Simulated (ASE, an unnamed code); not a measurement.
## A ladder of settings on ThTi2O6 (C2/m) (72 atoms)

One fixed geometry of ThTi2O6 (C2/m) (72 atoms) is solved on a ladder of settings. A setting counts as converged where the r.m.s. difference of forces stays under 1 % of the r.m.s. force.

Method: Kohn-Sham DFT, PBE, norm-conserving pseudopotentials, plane waves, in the unnamed code.

## (1) The structure

The cell holds 72 atoms: 8 Th, 16 Ti and 48 O. Cell: a = 9.822 Å, b = 7.648 Å, c = 14.072 Å, α = 90.0°, β = 118.8°, γ = 90.0°. It derives from ThTi2O6 (C2/m), repeated 1×2×2. ThTi2O6, space group C2/m, structure from the Crystallography Open Database, 1 x 2 x 2 conventional cells; every coordinate displaced by a Gaussian of 0.02 Å.

What the set-up can't give: Sampling is at Γ alone, for a cell whose shortest periodic width is 8 Å. The levels lack spin–orbit coupling, which is large for the heavy elements here.

## (2) Plane-wave single point

This run is the reference for what follows, at a cutoff of 1142.88 eV.

File input.yaml:

```yaml
crystal:
  lattice:
    - [9.822, 0.0, 0.0]
    - [0.0, 7.648, 0.0]
    - [-6.78784, 0.0, 12.32665]
  atoms:
    - { symbol: Th, position: [0.99931, 0.00106, 0.99998] }
    - { symbol: Th, position: [0.49982, 0.25036, 0.00113] }
    - { symbol: Ti, position: [0.81807, 0.00042, 0.19456] }
    - { symbol: Ti, position: [0.17416, 0.00078, 0.30264] }
    - { symbol: Ti, position: [0.3213, 0.24901, 0.19379] }
    - { symbol: Ti, position: [0.67748, 0.25011, 0.30226] }
    - { symbol: O, position: [0.79685, 0.24912, 0.20401] }
    - { symbol: O, position: [0.2023, 0.24769, 0.29505] }
    - { symbol: O, position: [0.30454, 0.00217, 0.20637] }
    - { symbol: O, position: [0.7007, 0.00078, 0.29388] }
    - { symbol: O, position: [0.97324, 0.99493, 0.15606] }
    - { symbol: O, position: [0.02387, 0.00099, 0.34052] }
    - { symbol: O, position: [0.47672, 0.24949, 0.15706] }
    - { symbol: O, position: [0.5249, 0.25048, 0.34124] }
    - { symbol: O, position: [0.66227, 0.00066, 0.05921] }
    - { symbol: O, position: [0.34002, 0.99874, 0.44093] }
    - { symbol: O, position: [0.16368, 0.24949, 0.05727] }
    - { symbol: O, position: [0.83582, 0.24605, 0.43975] }
    - { symbol: Th, position: [0.00021, 0.99632, 0.5006] }
    - { symbol: Th, position: [0.50299, 0.2521, 0.49747] }
    - { symbol: Ti, position: [0.81399, 0.00062, 0.69369] }
    - { symbol: Ti, position: [0.17976, 0.00181, 0.80346] }
    - { symbol: Ti, position: [0.3197, 0.25092, 0.69746] }
    - { symbol: Ti, position: [0.67717, 0.25095, 0.80348] }
    - { symbol: O, position: [0.79393, 0.2499, 0.70429] }
    - { symbol: O, position: [0.19943, 0.25019, 0.79105] }
    - { symbol: O, position: [0.29501, 0.99501, 0.7039] }
    - { symbol: O, position: [0.70252, 0.99865, 0.79248] }
    - { symbol: O, position: [0.97343, 0.99968, 0.65845] }
    - { symbol: O, position: [0.02354, 0.99776, 0.84112] }
    - { symbol: O, position: [0.47258, 0.25051, 0.65766] }
    - { symbol: O, position: [0.52356, 0.25195, 0.84252] }
    - { symbol: O, position: [0.65599, 0.99763, 0.5557] }
    - { symbol: O, position: [0.34162, 0.99779, 0.94279] }
    - { symbol: O, position: [0.16403, 0.25041, 0.55941] }
    - { symbol: O, position: [0.8413, 0.25311, 0.94232] }
    - { symbol: Th, position: [0.00017, 0.49921, 0.99999] }
    - { symbol: Th, position: [0.49965, 0.75308, 0.00169] }
    - { symbol: Ti, position: [0.82354, 0.49801, 0.1972] }
    - { symbol: Ti, position: [0.17906, 0.49908, 0.30373] }
    - { symbol: Ti, position: [0.32363, 0.7483, 0.19611] }
    - { symbol: Ti, position: [0.67862, 0.74661, 0.30482] }
    - { symbol: O, position: [0.79455, 0.75167, 0.20692] }
    - { symbol: O, position: [0.19947, 0.74878, 0.2942] }
    - { symbol: O, position: [0.2993, 0.50006, 0.2075] }
    - { symbol: O, position: [0.70201, 0.49761, 0.29315] }
    - { symbol: O, position: [0.97397, 0.50297, 0.15639] }
    - { symbol: O, position: [0.03024, 0.50762, 0.34456] }
    - { symbol: O, position: [0.4777, 0.74629, 0.15873] }
    - { symbol: O, position: [0.52441, 0.7523, 0.34329] }
    - { symbol: O, position: [0.66203, 0.49514, 0.05721] }
    - { symbol: O, position: [0.34385, 0.50311, 0.44303] }
    - { symbol: O, position: [0.15882, 0.75085, 0.05734] }
    - { symbol: O, position: [0.83853, 0.74993, 0.44072] }
    - { symbol: Th, position: [0.99551, 0.49374, 0.4976] }
    - { symbol: Th, position: [0.50066, 0.752, 0.50162] }
    - { symbol: Ti, position: [0.82134, 0.49335, 0.69822] }
    - { symbol: Ti, position: [0.17831, 0.50195, 0.80246] }
    - { symbol: Ti, position: [0.32083, 0.75121, 0.69677] }
    - { symbol: Ti, position: [0.67807, 0.74938, 0.79858] }
    - { symbol: O, position: [0.79629, 0.75367, 0.70397] }
    - { symbol: O, position: [0.20159, 0.7502, 0.79714] }
    - { symbol: O, position: [0.29531, 0.50055, 0.70573] }
    - { symbol: O, position: [0.70366, 0.50487, 0.7957] }
    - { symbol: O, position: [0.97276, 0.50194, 0.65673] }
    - { symbol: O, position: [0.02637, 0.50178, 0.84429] }
    - { symbol: O, position: [0.47617, 0.74781, 0.65692] }
    - { symbol: O, position: [0.52678, 0.75042, 0.84117] }
    - { symbol: O, position: [0.66256, 0.50428, 0.56046] }
    - { symbol: O, position: [0.33738, 0.50058, 0.94235] }
    - { symbol: O, position: [0.16086, 0.7517, 0.55864] }
    - { symbol: O, position: [0.83968, 0.7531, 0.94316] }
kpoints:
  mp_grid: { grid: [1, 1, 1] }
hamiltonian:
  xc: pbe
  pseudopotentials: { kind: nc, accuracy: standard }
scf:
  occupations: { method: fixed }
output:
  forces: true
  stress: true
  populations: true
  dos:
    method: { smearing: { sigma: 0.15 } }
    de: 0.1
    projected: { site_lists: { O: [O], Th: [Th], Ti: [Ti] } }
  eigenvalues: true
  write_density: true
  write_potential: true
  volumetric_format: npy
```

The run is started by

```
$ dft run input.yaml --threads 4 --pin off --max-ram 15872MiB --backend cpu --events-out ev --progress --plain --runs-dir out
```

Numbers of over 12 decimals in the logs are rounded to 6 here.

Output:

```text
Th: projections on atomic orbitals take those of the free atom [Xe 4f14] 5d10 5f0 6s2 6p6 6d2 7s2, of charge +0.00 (hamiltonian.pseudopotentials.projection_atoms)
Engine: dft, x86_64-unknown-linux-gnu
Pseudopotentials: kind: nc
Pseudopotential: Th, nc, valence charge 22, recommended cutoff 950 eV (normal), Th.nc.paw
Pseudopotential: Ti, nc, valence charge 12, recommended cutoff 1142.878222 eV (normal), Ti.nc.paw (PseudoDojo's, or run here from an input of PseudoDojo's; its table is named by hamiltonian.pseudopotentials.accuracy)
Pseudopotential: O, nc, valence charge 6, recommended cutoff 1142.878222 eV (normal), O.nc.paw (PseudoDojo's, or run here from an input of PseudoDojo's; its table is named by hamiltonian.pseudopotentials.accuracy)
Functional definition: PBE
  parameter kappa = 0.804
  parameter beta = 0.066725
  exchange = pbe_x(kappa = kappa, mu = beta*pi^2/3)
  correlation = pbe_c(beta = beta)
Crystal: 72 atoms, lattice volume = 925.961 Å³
Basis set: ecut = 1142.878222 eV, 81139 PW (Γ), exchange–correlation on 240×180×320 points (8 copies of the dense FFT grid, shifted against one another)
Bands: 400, of which v1, the nominal top of the filled ones, is band 328 counted from 1 (327 counted from 0)
Symmetry: 1 space group operations
Space group: P1 (ITA 1), of the structure as read, at distance tolerance 9.7e-5 Å
k-points: 1
Non-local potential: Th, projectors of the file, l = 0: 2, l = 1: 2, l = 2: 2, l = 3: 2
Non-local potential: Ti, projectors of the file, l = 0: 2, l = 1: 2, l = 2: 2
Non-local potential: O, projectors of the file, l = 0: 2, l = 1: 2, l = 2: 1
Initial density: superposition of atomic densities (chi_scale 0.1, normalization cell, long waves kept (reshape's long-wave potential 0.11 eV rms))
Initial wavefunctions: pseudopotential atomic-orbital guess
Functional: x = pbe(κ = 0.804, μ = 0.219515), c = pbe(β = 0.066725)
SCF iter   1: F=—  HF=-85371.718927 eV  |F-HF|=—  |Δ(HF+E_count)|=         —  Δρ=1.00e-1  dr2=1.85e2  ethr=3.10e-3  ⟨swp⟩=5.0  Hψ=1342  notcnv=0  defer=57
preconditioner: auto → Resta (q_TF=auto, 2.576 Å⁻¹)  ε∞=8.4  [insulator: Δε(μ)=1.095 eV  Ē_g=9.351 eV  n_scr=262 (ndim 8)  ℏωp=25.4 eV  f_vac=0.001  ε∞_Penn≈8.4]
SCF iter   2: F=—  HF=-85342.095426 eV  |F-HF|=—  |Δ(HF+E_count)|=    2.96e1  Δρ=4.03e-2  dr2=1.78e1  ethr=3.10e-3  ⟨swp⟩=4.0  Hψ=809  notcnv=0  defer=65
SCF iter   3: F=—  HF=-85338.634282 eV  |F-HF|=—  |Δ(HF+E_count)|=    3.46e0  Δρ=2.41e-2  dr2=5.83e0  ethr=2.71e-3  ⟨swp⟩=2.0  Hψ=533  notcnv=0  defer=69
SCF iter   4: F=—  HF=-85337.836592 eV  |F-HF|=—  |Δ(HF+E_count)|=   7.98e-1  Δρ=1.07e-2  dr2=1.74e0  ethr=8.89e-4  ⟨swp⟩=2.0  Hψ=570  notcnv=0  defer=68
SCF iter   5: F=—  HF=-85337.679323 eV  |F-HF|=—  |Δ(HF+E_count)|=   1.57e-1  Δρ=3.91e-3  dr2=1.61e-1  ethr=2.66e-4  ⟨swp⟩=2.0  Hψ=554  notcnv=0  defer=69
SCF iter   6: F=—  HF=-85337.774327 eV  |F-HF|=—  |Δ(HF+E_count)|=   9.50e-2  Δρ=2.65e-3  dr2=6.09e-2  ethr=2.46e-5  ⟨swp⟩=3.0  Hψ=543  notcnv=0  defer=70
SCF iter   7: F=—  HF=-85337.786914 eV  |F-HF|=—  |Δ(HF+E_count)|=   1.26e-2  Δρ=9.05e-4  dr2=9.30e-3  ethr=9.29e-6  ⟨swp⟩=3.0  Hψ=542  notcnv=0  defer=70
SCF iter   8: F=—  HF=-85337.791541 eV  |F-HF|=—  |Δ(HF+E_count)|=   4.63e-3  Δρ=3.00e-4  dr2=8.44e-4  ethr=1.42e-6  ⟨swp⟩=2.0  Hψ=665  notcnv=0  defer=70
SCF iter   9: F=—  HF=-85337.791964 eV  |F-HF|=—  |Δ(HF+E_count)|=   4.23e-4  Δρ=1.76e-4  dr2=2.63e-4  ethr=1.29e-7  ⟨swp⟩=2.0  Hψ=623  notcnv=0  defer=69
SCF iter  10: F=—  HF=-85337.792046 eV  |F-HF|=—  |Δ(HF+E_count)|=   8.21e-5  Δρ=6.58e-5  dr2=3.69e-5  ethr=4.01e-8  ⟨swp⟩=2.0  Hψ=534  notcnv=0  defer=67
SCF iter  11: F=—  HF=-85337.795844 eV  |F-HF|=—  |Δ(HF+E_count)|=   3.80e-3  Δρ=1.84e-5  dr2=3.23e-6  ethr=5.62e-9  ⟨swp⟩=2.0  Hψ=688  notcnv=0  defer=65
SCF iter  12: F=—  HF=-85337.795846 eV  |F-HF|=—  |Δ(HF+E_count)|=   1.74e-6  Δρ=1.42e-5  dr2=1.71e-6  ethr=4.92e-10  ⟨swp⟩=3.0  Hψ=617  notcnv=0  defer=65
SCF iter  13: F=—  HF=-85337.795846 eV  |F-HF|=—  |Δ(HF+E_count)|=   3.78e-8  Δρ=3.27e-6  dr2=1.01e-7  ethr=1.52e-11  ⟨swp⟩=55.0  Hψ=8477  notcnv=0
SCF iter  14: F=-85337.795846 eV  HF=-85337.795846 eV  |F-HF|=9.27e-9  |Δ(HF+E_count)|=   5.92e-8  Δρ=1.80e-6  dr2=3.34e-8  ethr=1.52e-11  ⟨swp⟩=14.0  Hψ=3801  notcnv=0
SCF 1 converged in 14 iterations: F = -85337.795846 eV  dr2 = 3.34e-8
SCF converged after 14 iterations
Free energy (F): -85337.795846 eV
Harris-Foulkes:  -85337.795846 eV  (|F-HF|=9.27e-9)
Internal energy: -85337.795846 eV  (E = F + TS)
E sigma→0 (E₀):  -85337.795846 eV
Fermi energy:    9.467137 eV
--- Per-component energies (eV) ---
  E_band       = -8651.603569
  E_kinetic    = 37883.212183
  E_local      = -69072.826645  (includes V_loc(G=0)·N_el)
  E_nonlocal   = -6027.735044
  E_hartree    = 21519.392611
  E_xc         = -13210.589109
  E_vxc        = -14473.036006  (∫ρ·V_xc dr)
  E_ewald      = -56429.249843
  E_smearing   = -0.000000  (= −TS)
  E_closure    = 0.000000  (closes the sum)
  Σ components = -85337.795846   (vs F -85337.795846, Δ=0.00e0)
--- Forces (eV/Å), atoms counted from 1 ---
  atom   1  Th     0.05333214    -0.62846899    -0.30181756
  atom   2  Th     0.06812536     0.35992746    -0.14800174
  atom   3  Ti     1.65329119    -0.35278012     1.50427147
  atom   4  Ti    -0.54165992    -0.39340217    -0.39333357
  atom   5  Ti     1.17083141    -0.18483531     1.16470806
  atom   6  Ti    -1.39545654    -0.48957395    -0.93623159
  atom   7  O     -1.58928770     0.28384361     0.52588159
  atom   8  O      1.68902442     0.41772726    -0.46802487
  atom   9  O     -1.89128432    -0.33279532     0.26043753
  atom  10  O      1.71108157    -0.24418241    -0.40041179
  atom  11  O      1.04147022     0.15243830    -1.07925748
  atom  12  O     -1.59545534     0.06396962     1.57904771
  atom  13  O      1.05727130     0.07185636    -1.23311499
  atom  14  O     -1.09006231     0.11649549     1.26272713
[...]
atom  71  O     -1.03199102    -0.39552700    -1.45403765
  atom  72  O      0.81371789    -0.09809327     0.48992956
  max |Σ_I F_I| component: 1.48e-5 eV/Å
--- Stress (GPa, compression-positive) ---
        1.868475       0.043676       2.433447
        0.043676       4.390367      -0.074369
        2.433447      -0.074369       6.375203
  P = ⅓ Tr σ = 4.2113 GPa (42.113 kbar)
--- Band table (eV) ---
  k-point 0: bands = ["-71.8354", "-71.8303", "-71.8226", "-71.8184", [... 384 levels ...], "14.6322", "14.6418", "14.6718", "14.6795", "14.6878", "14.7554", "14.7585", "14.7826", "14.8008", "14.8090", "14.8716", "14.9031"]
--- Löwdin populations: 72 sites ---
  site symbol       q [e]
     0     Th     20.7574
     1     Th     20.7588
     2     Ti     10.6685
[...]
71      O      6.5777
  spilling = 0.002463 (of n_electrons = 656.000000)
```

Elapsed: 50 s, on 4 threads of Intel Xeon 6975P-C (Granite Rapids), shared host; peak memory 4.4 GiB.

The run gave:

| Quantity | Value |
| --- | --- |
| free energy | -85337.7958 eV |
| free energy per atom | -1185.2472 eV/atom |
| SCF cycles | 14 |
| pressure | 4.211 GPa |
| r.m.s. force component | 0.9361 eV/Å |
| longest force | 2.644 eV/Å |
| Fermi energy | 9.467 eV |
| gap (highest filled to lowest empty level) | 3.18 eV |
| spilling of the projection | 0.002463 |

The r.m.s. force component of 0.94 eV/Å and the pressure of 4.2 GPa set the scale for the differences below.

## (3) Cutoff 685 eV

The basis is cut, and this run measures the price in accuracy. It goes from 1142.88 to 685 eV.

input.yaml, the sections that differ from step 2:

```yaml
output:
  forces: true
  stress: true
  eigenvalues: true
basis:
  ecutwfc: "685 eV"
# crystal, kpoints, hamiltonian, scf: as in step 2
```

Output:

```text
Warning: basis.ecutwfc = 685 eV is below the records' recommended 1142.878222 eV, and the density's cutoff is lower with it unless basis.ecutrho_ratio is high enough to keep the records' density cutoff: compare with a run at a higher cutoff
[...]
Crystal: 72 atoms, lattice volume = 925.961 Å³
Basis set: ecut = 685 eV, 37701 PW (Γ), exchange–correlation on 180×144×250 points (8 copies of the dense FFT grid, shifted against one another)
Bands: 400, of which v1, the nominal top of the filled ones, is band 328 counted from 1 (327 counted from 0)
Symmetry: 1 space group operations
[...]
k-points: 1
[...]
SCF iter   1: F=—  HF=-85334.252015 eV  |F-HF|=—  |Δ(HF+E_count)|=         —  Δρ=1.03e-1  dr2=1.82e2  ethr=3.10e-3  ⟨swp⟩=5.0  Hψ=1243  notcnv=0  defer=60
[...]
SCF iter   3: F=—  HF=-85301.836328 eV  |F-HF|=—  |Δ(HF+E_count)|=    3.34e0  Δρ=2.41e-2  dr2=5.45e0  ethr=2.69e-3  ⟨swp⟩=2.0  Hψ=536  notcnv=0  defer=47
automatic band count: iteration 3 solves 380 bands in place of 400: the levels show a gap, and the empty bands left out lie too high to hold charge; the band table lists the bands solved (type scf.n_extra_bands for more)
SCF iter   4: F=—  HF=-85301.086817 eV  |F-HF|=—  |Δ(HF+E_count)|=   7.50e-1  Δρ=9.90e-3  dr2=1.55e0  ethr=8.31e-4  ⟨swp⟩=2.0  Hψ=547  notcnv=0  defer=48
SCF iter   5: F=—  HF=-85300.955709 eV  |F-HF|=—  |Δ(HF+E_count)|=   1.31e-1  Δρ=3.78e-3  dr2=1.39e-1  ethr=2.36e-4  ⟨swp⟩=2.0  Hψ=557  notcnv=0  defer=49
[...]
SCF iter  13: F=—  HF=-85301.059428 eV  |F-HF|=—  |Δ(HF+E_count)|=   2.25e-7  Δρ=3.94e-6  dr2=1.52e-7  ethr=1.71e-10  ⟨swp⟩=2.0  Hψ=522  notcnv=0  defer=44
SCF iter  14: F=-85301.059428 eV  HF=-85301.059428 eV  |F-HF|=1.59e-9  |Δ(HF+E_count)|=   7.35e-8  Δρ=1.73e-6  dr2=2.34e-8  ethr=1.52e-11  ⟨swp⟩=37.0  Hψ=2890  notcnv=0
SCF 1 converged in 14 iterations: F = -85301.059428 eV  dr2 = 2.34e-8
SCF converged after 14 iterations
Free energy (F): -85301.059428 eV
[...]
Internal energy: -85301.059428 eV  (E = F + TS)
E sigma→0 (E₀):  -85301.059428 eV
Fermi energy:    9.514376 eV
[...]
Σ components = -85301.059428   (vs F -85301.059428, Δ=0.00e0)
--- Forces (eV/Å), atoms counted from 1 ---
  atom   1  Th     0.03629676    -0.64993905    -0.29077243
  atom   2  Th     0.06268627     0.38213214    -0.11653688
  atom   3  Ti     1.58062170    -0.36457612     1.64557014
  atom   4  Ti    -0.65281921    -0.44012379    -0.57618328
[...]
atom  72  O      0.84487532    -0.06550723     0.61095974
  max |Σ_I F_I| component: 5.48e-5 eV/Å
--- Stress (GPa, compression-positive) ---
        2.112695       0.064663       2.352019
        0.064663       4.561015      -0.085908
        2.352019      -0.085908       6.382655
  P = ⅓ Tr σ = 4.3521 GPa (43.521 kbar)
--- Band table (eV) ---
[...]
```

The job ended after 13 s (4 threads; peak memory 2.2 GiB; 49 s of CPU time).

The program notes that the cutoff lies under the one recommended for these potentials.

Forces differ from the reference by 83 meV/Å r.m.s., 8.8 % of their size, far over a tolerance of 1 %; the energy by +510 meV/atom, the pressure by +0.14 GPa and the gap by +0.080 eV.

## (4) Cutoff 913 eV

A lower cutoff means fewer plane waves; the question is what that does to the forces. It goes from 1142.88 to 913 eV.

Edit input.yaml of step 3 so:

```diff
@@ -19,2 +19,2 @@
 basis:
-  ecutwfc: "685 eV"
+  ecutwfc: "913 eV"
```

Output:

```text
[...]
Crystal: 72 atoms, lattice volume = 925.961 Å³
Basis set: ecut = 913 eV, 58027 PW (Γ), exchange–correlation on 200×160×288 points (8 copies of the dense FFT grid, shifted against one another)
Bands: 400, of which v1, the nominal top of the filled ones, is band 328 counted from 1 (327 counted from 0)
Symmetry: 1 space group operations
[...]
k-points: 1
[...]
SCF iter   1: F=—  HF=-85370.179247 eV  |F-HF|=—  |Δ(HF+E_count)|=         —  Δρ=1.00e-1  dr2=1.86e2  ethr=3.10e-3  ⟨swp⟩=5.0  Hψ=1342  notcnv=0  defer=57
[...]
SCF iter   5: F=—  HF=-85336.104545 eV  |F-HF|=—  |Δ(HF+E_count)|=   1.74e-1  Δρ=4.05e-3  dr2=1.75e-1  ethr=2.77e-4  ⟨swp⟩=2.0  Hψ=554  notcnv=0  defer=49
[...]
SCF iter  13: F=—  HF=-85336.215201 eV  |F-HF|=—  |Δ(HF+E_count)|=   3.05e-7  Δρ=3.66e-6  dr2=1.47e-7  ethr=2.36e-10  ⟨swp⟩=2.0  Hψ=519  notcnv=0  defer=45
SCF iter  14: F=-85336.215201 eV  HF=-85336.215201 eV  |F-HF|=4.22e-9  |Δ(HF+E_count)|=   1.09e-7  Δρ=1.84e-6  dr2=3.07e-8  ethr=1.52e-11  ⟨swp⟩=36.0  Hψ=3664  notcnv=0
SCF 1 converged in 14 iterations: F = -85336.215201 eV  dr2 = 3.07e-8
SCF converged after 14 iterations
Free energy (F): -85336.215201 eV
[...]
Internal energy: -85336.215201 eV  (E = F + TS)
E sigma→0 (E₀):  -85336.215201 eV
Fermi energy:    9.467019 eV
[...]
Σ components = -85336.215201   (vs F -85336.215201, Δ=0.00e0)
--- Forces (eV/Å), atoms counted from 1 ---
  atom   1  Th     0.05351278    -0.62889970    -0.30197165
  atom   2  Th     0.06829008     0.36017706    -0.14849550
  atom   3  Ti     1.65461765    -0.35132771     1.49516195
  atom   4  Ti    -0.53844120    -0.38973577    -0.38045274
[...]
atom  72  O      0.81211168    -0.09805133     0.48302417
  max |Σ_I F_I| component: 4.17e-5 eV/Å
--- Stress (GPa, compression-positive) ---
        1.782581       0.043196       2.452563
        0.043196       4.331237      -0.074352
        2.452563      -0.074352       6.347336
  P = ⅓ Tr σ = 4.1537 GPa (41.537 kbar)
--- Band table (eV) ---
[...]
```

It took 18 s on 4 threads; peak memory 3.2 GiB.

Forces differ from the reference by 5.8 meV/Å r.m.s., 0.62 % of their size, within a tolerance of 1 %; the energy by +22 meV/atom and the pressure by -0.058 GPa.

[end of part 1 of 3]

[Logs are printed without paths, hosts, clocks, repeated set-up lines and the standing remarks that a program may print on its own settings, such as how far it seeks lower states.]

[Hosts, paths, dates, database ids (printed as entryN), source tags and the programs' standing remarks are cut or masked in the printed files.]
